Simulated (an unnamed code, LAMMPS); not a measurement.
## How settings change the result for Mg2+ triflate in trimethyl phosphate and diglyme at 440 K (131 atoms)

Aim: see how far forces, energy, pressure and gap of Mg2+ triflate in trimethyl phosphate and diglyme at 440 K (131 atoms) move when the settings change, and what each change costs. A setting counts as converged where the r.m.s. difference of forces stays under 1 % of the r.m.s. force.

Method: Kohn-Sham DFT, PBE+D3(BJ), PAW (set soft_2), plane waves, in the unnamed code.

**1. The structure**

The cell holds 131 atoms: 26 C, 28 O, 64 H, 4 P, 2 S, 6 F and 1 Mg. Its edges and angles: a = 11.943 Å, b = 11.943 Å, c = 11.943 Å, α = 90.0°, β = 90.0°, γ = 90.0°. 4 trimethyl phosphate, 2 diglyme, 1 Mg2+, 2 triflate placed at random, at 1.12 g/cm³; overlaps pushed apart, then 10 ps at 550 K with divalent ions of Li, Roberts, Chakravorty and Merz (J. Chem. Theory Comput. 9, 2733 (2013)); MMFF94 bonds, angles, torsions, charges and radii (Halgren, J. Comput. Chem. 17, 490 (1996)) in harmonic and 12-6 forms; charges of ions scaled by 0.8. Snapshot after 30 ps at 440 K and fixed volume.

Limits known from the start: The network of contacts between molecules at the start is that of the classical potential that made the cell, and needn't be the one that DFT or experiment would give. The density was typed from a rule of thumb and may lie off the real one at this temperature. Sampling is at Γ alone, for a cell whose shortest periodic width is 12 Å.

**2. Making the structure**

A classical potential supplies the starting structure, since it reaches far longer times than DFT.

This step: classical MD, divalent ions of Li, Roberts, Chakravorty and Merz (J. Chem. Theory Comput. 9, 2733 (2013)); MMFF94 bonds, angles, torsions, charges and radii (Halgren, J. Comput. Chem. 17, 490 (1996)) in harmonic and 12-6 forms; charges of ions scaled by 0.8 (LAMMPS 22 Jul 2025 - Update 4).

in.lmp reads:

```
# Mg2+ triflate in trimethyl phosphate and diglyme
units real
atom_style full
boundary p p p
bond_style harmonic
angle_style harmonic
dihedral_style opls
improper_style harmonic
special_bonds lj 0 0 0.5 coul 0 0 0.75
read_data data.lmp
neigh_modify delay 0 every 1 check yes one 4000
comm_modify cutoff 12.0
timestep 0.5
thermo_style custom step time temp pe press density
thermo_modify norm yes
# push overlapping molecules apart
pair_style soft 2.6
pair_coeff * * 0.0
variable a equal ramp(1,60)
fix ad all adapt 1 pair soft a * * v_a
velocity all create 550 82305 mom yes dist gaussian
fix lim all nve/limit 0.03
fix lan all langevin 550 550 50 82306 zero yes
thermo 1000
run 3000 post no
unfix ad
pair_style lj/cut/coul/long 9.0
pair_modify mix arithmetic tail yes
pair_coeff 1 1 0.0678 3.3680   # C
pair_coeff 2 2 0.0763 3.0430   # O
pair_coeff 3 3 0.0216 2.5400   # H
pair_coeff 4 4 0.2596 3.1940   # P
pair_coeff 5 5 0.0763 3.0960   # O
pair_coeff 6 6 0.2681 3.4180   # S
# [... 20 lines left out ...]
compute msd all msd com yes
thermo 7500
fix md all nvt temp 440 440 100
run 30000 post no
print "== T440: mean square displacement over the hold $(c_msd[4]:%.2f) A^2"
unfix md
uncompute msd
write_dump all custom T440.dump id type xs ys zs modify sort id
```

Command:

```console
$ lmp -in in.lmp -log none -nocite
```

Numbers of over 12 decimals in the logs are rounded to 6 here.

Output:

```text
LAMMPS (22 Jul 2025 - Update 4)
Reading data file ...
  orthogonal box = (0 0 0) to (11.9432 11.9432 11.9432)
  131 atoms
  orthogonal box = (0 0 0) to (11.9432 11.9432 11.9432)
  122 bonds
  210 angles
  162 dihedrals
WARNING: Bond/angle/dihedral extent > half of periodic box length
   Step          Time           Temp          PotEng         Press         Density
         0   0              550            0.77886923     2822.8948      1.1219995
      1000   500            460.06987      2.0781844      7734.0116      1.1219995
      2000   1000           539.53092      2.1758892      3576.7598      1.1219995
[... 45 lines left out ...]
WARNING: Bond/angle/dihedral extent > half of periodic box length
   Step          Time           Temp          PotEng         Press         Density
[... 2 lines left out ...]
     30000   29000          377.398       -2.2954134      2460.9465      1.1219995
     37500   36500          465.05367     -2.1552911     -370.36611      1.1219995
     45000   44000          423.95654     -2.2408318     -4440.8577      1.1219995
     47000   46000          462.88251     -2.3456708      5700.5494      1.1219995
WARNING: Bond/angle/dihedral extent > half of periodic box length
== T440: mean square displacement over the hold 31.56 A^2
```

The input also reads data.lmp (atoms, bonds and types; not printed here).

**3. Plane-wave single point**

This run is the reference for what follows, at a cutoff of 420 eV.

input.yaml reads:

```yaml
crystal:
  lattice:
    - [11.9432, 0.0, 0.0]
    - [0.0, 11.9432, 0.0]
    - [0.0, 0.0, 11.9432]
  atoms:
    - { symbol: C, position: [0.26235, 0.36982, 0.24394] }
    - { symbol: O, position: [0.29163, 0.28236, 0.1719] }
    - { symbol: C, position: [0.41279, 0.28406, 0.18667] }
    - { symbol: C, position: [0.47478, 0.38395, 0.14673] }
    - { symbol: O, position: [0.47617, 0.47337, 0.23271] }
    - { symbol: C, position: [0.53754, 0.56958, 0.18448] }
    - { symbol: C, position: [0.54009, 0.66714, 0.26851] }
    - { symbol: O, position: [0.60073, 0.62481, 0.36044] }
    - { symbol: C, position: [0.59839, 0.68972, 0.46188] }
    - { symbol: H, position: [0.32054, 0.38321, 0.31101] }
    - { symbol: H, position: [0.18823, 0.35003, 0.28712] }
    - { symbol: H, position: [0.25222, 0.44522, 0.19491] }
    - { symbol: H, position: [0.43878, 0.27085, 0.27193] }
    - { symbol: H, position: [0.44477, 0.21165, 0.1395] }
    - { symbol: H, position: [0.55038, 0.35369, 0.12739] }
    - { symbol: H, position: [0.43374, 0.42143, 0.07566] }
    - { symbol: H, position: [0.48571, 0.60164, 0.1197] }
    - { symbol: H, position: [0.62538, 0.54959, 0.16315] }
    - { symbol: H, position: [0.59123, 0.73242, 0.24571] }
    - { symbol: H, position: [0.45296, 0.69089, 0.30334] }
    - { symbol: H, position: [0.63385, 0.77579, 0.45461] }
    - { symbol: H, position: [0.65284, 0.6491, 0.52006] }
    - { symbol: H, position: [0.51217, 0.68375, 0.49062] }
    - { symbol: C, position: [0.112, 0.97201, 0.93708] }
    - { symbol: O, position: [0.07378, 0.05467, 0.00894] }
    - { symbol: C, position: [0.95648, 0.05996, 0.01284] }
    - { symbol: C, position: [0.89323, 0.05428, 0.90673] }
    - { symbol: O, position: [0.86336, 0.16236, 0.85661] }
    - { symbol: C, position: [0.81038, 0.13808, 0.75367] }
    - { symbol: C, position: [0.75662, 0.24202, 0.71388] }
    - { symbol: O, position: [0.70616, 0.2342, 0.60352] }
    - { symbol: C, position: [0.58874, 0.23476, 0.62395] }
    [... 93 atom lines left out ...]
    - { symbol: O, position: [0.1208, 0.95519, 0.31525] }
    - { symbol: C, position: [0.98851, 0.08103, 0.43274] }
    - { symbol: F, position: [0.89459, 0.03576, 0.38688] }
    - { symbol: F, position: [0.96545, 0.18842, 0.45872] }
    - { symbol: F, position: [0.00254, 0.02348, 0.52858] }
    - { symbol: Mg, position: [0.18636, 0.15621, 0.10219] }
kpoints:
  mp_grid: { grid: [1, 1, 1] }
hamiltonian:
  xc: pbe
  dispersion: d3bj
scf:
  occupations: { method: fermi_dirac, width: 0.05 }
output:
  forces: true
  stress: true
  populations: true
  dos:
    method: { smearing: { sigma: 0.15 } }
    de: 0.1
    projected: { site_lists: { C: [C], F: [F], H: [H], Mg: [Mg], O: [O] } }
  eigenvalues: true
  write_density: true
  write_potential: true
  volumetric_format: npy
  elf: true
```

Command:

```console
$ dft run input.yaml --threads 4 --pin off --max-ram 8192MiB --backend cpu --events-out ev --progress --plain --runs-dir out
```

Output:

```text
Engine: dft, aarch64-unknown-linux-gnu
Pseudopotentials: kind: paw
Pseudopotential: C, paw, valence charge 4, recommended cutoff 420 eV (normal), C.paw
Pseudopotential: O, paw, valence charge 6, recommended cutoff 420 eV (normal), O.paw
Pseudopotential: H, paw, valence charge 1, recommended cutoff 420 eV (normal), H.paw
Pseudopotential: P, paw, valence charge 5, recommended cutoff 420 eV (normal), P.paw
Pseudopotential: S, paw, valence charge 6, recommended cutoff 420 eV (normal), S.paw
Pseudopotential: F, paw, valence charge 7, recommended cutoff 420 eV (normal), F.paw
Pseudopotential: Mg, paw, valence charge 10, recommended cutoff 420 eV (normal), Mg.paw
[... 5 lines on functional and potentials left out ...]
Crystal: 131 atoms, lattice volume = 1703.578 Å³
Basis set: ecut = 420 eV, 33371 PW (Γ), exchange–correlation on 160×160×160 points (8 copies of the dense FFT grid, shifted against one another)
Bands: 341, of which v1, the nominal top of the filled ones, is band 210 counted from 1 (209 counted from 0)
Symmetry: 1 space group operations
Space group: P1 (ITA 1), of the structure as read, at distance tolerance 1.2e-4 Å
k-points: 1
[... 15 lines on functional and potentials left out ...]
Initial density: superposition of atomic densities (neutral atoms: chi_scale 0, normalization atom), corrected by the library's trained network
Initial wavefunctions: pseudopotential atomic-orbital guess
Functional: x = pbe(κ = 0.804, μ = 0.219515), c = pbe(β = 0.066725)
SCF iter   1: F=—  HF=-35029.508075 eV  |F-HF|=—  |Δ(HF+E_count)|=         —  Δρ=5.01e-3  dr2=6.50e-1  ethr=1.77e-3  ⟨swp⟩=6.0  Hψ=1669  notcnv=0  defer=103
preconditioner: auto → Resta (q_TF=auto, 2.160 Å⁻¹)  ε∞=2.3  [insulator: Δε(μ)=4.768 eV  Ē_g=15.842 eV  σ=0.050 eV  W_gap=1.00  n_scr=256 (ndim 8)  ℏωp=17.9 eV  f_vac=0.358  D(μ)=0.00/eV (n_scr^D=0)  ε∞_Penn≈2.3]
SCF iter   2: F=—  HF=-35029.341872 eV  |F-HF|=—  |Δ(HF+E_count)|=   1.66e-1  Δρ=2.73e-3  dr2=1.56e-1  ethr=1.55e-4  ⟨swp⟩=2.0  Hψ=466  notcnv=0  defer=124
SCF iter   3: F=—  HF=-35029.322490 eV  |F-HF|=—  |Δ(HF+E_count)|=   1.94e-2  Δρ=1.49e-3  dr2=5.34e-2  ethr=3.72e-5  ⟨swp⟩=4.0  Hψ=426  notcnv=0  defer=124
SCF iter   4: F=—  HF=-35029.311172 eV  |F-HF|=—  |Δ(HF+E_count)|=   1.13e-2  Δρ=5.78e-4  dr2=7.21e-3  ethr=1.27e-5  ⟨swp⟩=3.0  Hψ=435  notcnv=0  defer=124
SCF iter   5: F=—  HF=-35029.309864 eV  |F-HF|=—  |Δ(HF+E_count)|=   1.31e-3  Δρ=3.41e-4  dr2=1.88e-3  ethr=1.72e-6  ⟨swp⟩=3.0  Hψ=613  notcnv=0  defer=124
SCF iter   6: F=—  HF=-35029.309495 eV  |F-HF|=—  |Δ(HF+E_count)|=   3.69e-4  Δρ=1.09e-4  dr2=1.88e-4  ethr=4.47e-7  ⟨swp⟩=3.0  Hψ=420  notcnv=0  defer=124
SCF iter   7: F=—  HF=-35029.309482 eV  |F-HF|=—  |Δ(HF+E_count)|=   1.33e-5  Δρ=4.03e-5  dr2=2.76e-5  ethr=4.47e-8  ⟨swp⟩=3.0  Hψ=442  notcnv=0  defer=124
SCF iter   8: F=—  HF=-35029.309784 eV  |F-HF|=—  |Δ(HF+E_count)|=   3.02e-4  Δρ=2.05e-5  dr2=6.51e-6  ethr=6.57e-9  ⟨swp⟩=3.0  Hψ=481  notcnv=0  defer=124
SCF iter   9: F=—  HF=-35029.309783 eV  |F-HF|=—  |Δ(HF+E_count)|=   1.04e-6  Δρ=6.06e-6  dr2=6.71e-7  ethr=1.55e-9  ⟨swp⟩=3.0  Hψ=481  notcnv=0  defer=124
SCF iter  10: F=—  HF=-35029.309783 eV  |F-HF|=—  |Δ(HF+E_count)|=   1.99e-8  Δρ=2.93e-6  dr2=1.49e-7  ethr=1.60e-10  ⟨swp⟩=2.0  Hψ=422  notcnv=0  defer=124
SCF iter  11: F=-35029.309783 eV  HF=-35029.309783 eV  |F-HF|=1.54e-8  |Δ(HF+E_count)|=   2.90e-8  Δρ=1.17e-6  dr2=2.37e-8  ethr=2.38e-11  ⟨swp⟩=21.0  Hψ=3511  notcnv=0
SCF 1 converged in 11 iterations: F = -35029.309783 eV  dr2 = 2.37e-8
  greatest PAW one-centre occupation: 1.000 electrons in one spin orbital (limit 2), on the Mg atom at site 130 (counted from 0), in its partial waves of l = 0
WARN: The input density's exchange-correlation potential varies sharply where the density is thin. Do not read a vacuum level from v_tot or v_xc, or from such a field of the output density. On a cell that repeats whose density bears no net charge and no dipole along the vacuum's axis use v_es (v_loc + v_h of the components); [...]
SCF converged after 11 iterations
Free energy (F): -35029.309783 eV
Harris-Foulkes:  -35029.309783 eV  (|F-HF|=1.54e-8)
Internal energy: -35029.309783 eV  (E = F + TS)
E sigma→0 (E₀):  -35029.309783 eV
Fermi energy:    1.332133 eV
--- Per-component energies (eV) ---
  E_band       = -4194.631957
  E_kinetic    = 10059.180871
  E_local      = -47515.639183  (includes V_loc(G=0)·N_el)
  E_nonlocal   = 2869.019939
  E_hartree    = 19042.638751
  E_xc         = -4840.589141
  E_vxc        = -5995.681753  (∫ρ·V_xc dr)
  E_paw        = -12026.656188  (= ΣΔE_a)
  E_vpaw       = -1696.779957  (= ΣTr[D̂ρ^β])
  E_aug_tail   = -0.007511  (compensation charges beyond the density's cutoff)
  E_ewald      = -2610.937689
  E_disp       = -6.319632  (pairwise vdW)
  E_smearing   = -0.000000  (= −TS)
  E_closure    = -0.000000  (closes the sum)
  Σ components = -35029.309783   (vs F -35029.309783, Δ=0.00e0)
--- Forces (eV/Å), atoms counted from 1 ---
  atom   1  C     -1.40389352     1.04417759     0.26139052
  atom   2  O      2.41914990    -0.19136173     0.83094119
  atom   3  C     -0.02792301    -1.96723965    -1.64677401
  atom   4  C     -3.96857512     2.65788092     1.75377659
  atom   5  O      1.49737180     0.15873169    -1.08145795
  atom   6  C     -0.60946154     0.04935836     2.01783759
  atom   7  C     -1.94841560    -2.79207244     2.42547648
  atom   8  O      1.20758981    -0.65170266     1.50126452
  atom   9  C     -0.19804019    -0.14840594    -1.36142552
  atom  10  H      0.76887338     0.14205415     0.28858265
  atom  11  H     -1.76102272    -0.32742745     0.38880409
  atom  12  H     -0.07915506     0.62345614     0.00818955
  atom  13  H     -0.28180609    -0.28749813     1.00972119
  atom  14  H     -0.07881770     0.04770873    -0.15337080
[...]
atom 130  F      0.55303648     0.07511681     0.25659689
  atom 131  Mg    -0.10716296     0.55444915     0.39684519
  max |Σ_I F_I| component: 6.40e-5 eV/Å
--- Stress (GPa, compression-positive) ---
        1.335838      -0.254587       0.799679
       -0.254587       0.983122       0.034153
        0.799678       0.034155       1.273559
  P = ⅓ Tr σ = 1.1975 GPa (11.975 kbar)
--- Band table (eV) ---
  k-point 0: bands = ["-74.5336", "-41.3029", "-41.2984", "-41.2811", [... 325 levels ...], "9.5115", "9.5514", "9.6211", "9.6347", "9.7233", "9.7553", "9.8271", "9.8386", "9.8798", "9.9235", "9.9447", "10.0004"]
--- Löwdin populations: 131 sites ---
  site symbol       q [e]
     0      C      4.2512
     1      O      6.3819
     2      C      4.0686
[...]
130     Mg      8.3767
  spilling = 0.015855 (of n_electrons = 420.000000)
```

Elapsed: 24 s, on 4 threads of Arm Neoverse V2, shared host; peak memory 2 GiB.

In the SCF lines HF is the Harris–Foulkes energy and dr2 the Hartree energy of the density residual, in eV; the loop may stop once dr2 is under the threshold and the program's other checks hold. Hψ counts applications of the Hamiltonian.

The program notes that the exchange-correlation potential is rough where the density is thin.

Numbers from this run:

- free energy: -35029.3098 eV
- free energy per atom: -267.3993 eV/atom
- SCF cycles: 11
- pressure: 1.198 GPa
- r.m.s. force component: 1.056 eV/Å
- longest force: 5.088 eV/Å
- Fermi energy: 1.332 eV
- gap (highest filled to lowest empty level): 4.321 eV
- spilling of the projection: 0.01586

The r.m.s. force component of 1.1 eV/Å and the pressure of 1.2 GPa set the scale for the differences below.

**4. RPW86 exchange with PBE correlation+rVV10**

The model changes to rPW86 exchange with PBE correlation+rVV10: the semilocal functional is swapped along with the treatment of dispersion, so the differences belong to both.

This step: Kohn-Sham DFT, rPW86 exchange with PBE correlation+rVV10, PAW (set soft_2), plane waves (unnamed code).

input.yaml, as its differences from that of step 3:

```diff
@@ -10,4 +10,4 @@
 hamiltonian:
-  xc: pbe
-  dispersion: d3bj
+  xc: { exchange: rpw86, correlation: pbe }
+  dispersion: rvv10
 scf:
@@ -23,5 +23 @@
   eigenvalues: true
-  write_density: true
-  write_potential: true
-  volumetric_format: npy
-  elf: true
```

Output:

```text
[...]
Crystal: 131 atoms, lattice volume = 1703.578 Å³
Basis set: ecut = 420 eV, 33371 PW (Γ), exchange–correlation on 180×180×180 points (8 copies of the dense FFT grid, shifted against one another)
Bands: 341, of which v1, the nominal top of the filled ones, is band 210 counted from 1 (209 counted from 0)
Symmetry: 1 space group operations
[...]
k-points: 1
[...]
rVV10 density: all electrons in the spheres
[...]
SCF iter   1: F=—  HF=-35365.086196 eV  |F-HF|=—  |Δ(HF+E_count)|=         —  Δρ=8.80e-3  dr2=1.05e0  ethr=1.77e-3  ⟨swp⟩=7.0  Hψ=1669  notcnv=0  defer=102
[...]
SCF iter  10: F=—  HF=-35364.766885 eV  |F-HF|=—  |Δ(HF+E_count)|=   5.92e-6  Δρ=5.04e-6  dr2=4.13e-7  ethr=2.85e-10  ⟨swp⟩=3.0  Hψ=425  notcnv=0  defer=123
SCF iter  11: F=-35364.766886 eV  HF=-35364.766886 eV  |F-HF|=2.91e-7  |Δ(HF+E_count)|=   1.02e-6  Δρ=1.37e-6  dr2=4.20e-8  ethr=2.38e-11  ⟨swp⟩=17.0  Hψ=2825  notcnv=0
SCF 1 converged in 11 iterations: F = -35364.766886 eV  dr2 = 4.20e-8
[...]
SCF converged after 11 iterations
Free energy (F): -35364.766886 eV
[...]
Internal energy: -35364.766886 eV  (E = F + TS)
E sigma→0 (E₀):  -35364.766886 eV
Fermi energy:    1.132690 eV
[...]
Σ components = -35364.766886   (vs F -35364.766886, Δ=0.00e0)
--- Forces (eV/Å), atoms counted from 1 ---
  atom   1  C     -1.60088556     1.29815007     0.51911238
  atom   2  O      2.22202832    -0.41160746     0.62243433
  atom   3  C      0.28763460    -2.16835303    -1.59835864
  atom   4  C     -3.86895776     2.47305599     1.48252329
[...]
atom 131  Mg    -0.12488316     0.57223807     0.38805416
  max |Σ_I F_I| component: 7.43e-4 eV/Å
--- Stress (GPa, compression-positive) ---
        1.974814      -0.296393       0.886485
       -0.296395       1.693339       0.092030
        0.886476       0.092035       1.911852
  P = ⅓ Tr σ = 1.8600 GPa (18.600 kbar)
--- Band table (eV) ---
[...]
--- Löwdin populations: 131 sites ---
  site symbol       q [e]
     0      C      4.2353
     1      O      6.3838
     2      C      4.0558
[...]
130     Mg      8.3836
  spilling = 0.015809 (of n_electrons = 420.000000)
```

It took 37 s on 4 threads; peak memory 2.6 GiB; 2.4 min of CPU time.

Keys that differ from the reference: hamiltonian.dispersion = "rvv10", hamiltonian.xc removed, hamiltonian.xc.correlation = "pbe" and hamiltonian.xc.exchange = "rpw86".

Forces differ from the reference by 133 meV/Å r.m.s., 13 % of their size; the pressure by +0.66 GPa and the gap by -0.18 eV. It took 37 s and 11 cycles; the reference's time can't be set against it, since the two runs asked for unlike analyses.

(Continued in part 2 of 3.)

[Logs are printed without paths, hosts, clocks, repeated set-up lines and the standing remarks that a program may print on its own settings, such as how far it seeks lower states.]

[Hosts, paths, dates, database ids (printed as entryN), source tags and the programs' standing remarks are cut or masked in the printed files.]

[The MMFF94 radii named for the starting cell were scaled by 0.96; in molecules described by MMFF94, hydrogen bound to N, O or S took a small fixed 12-6 site in their place.]
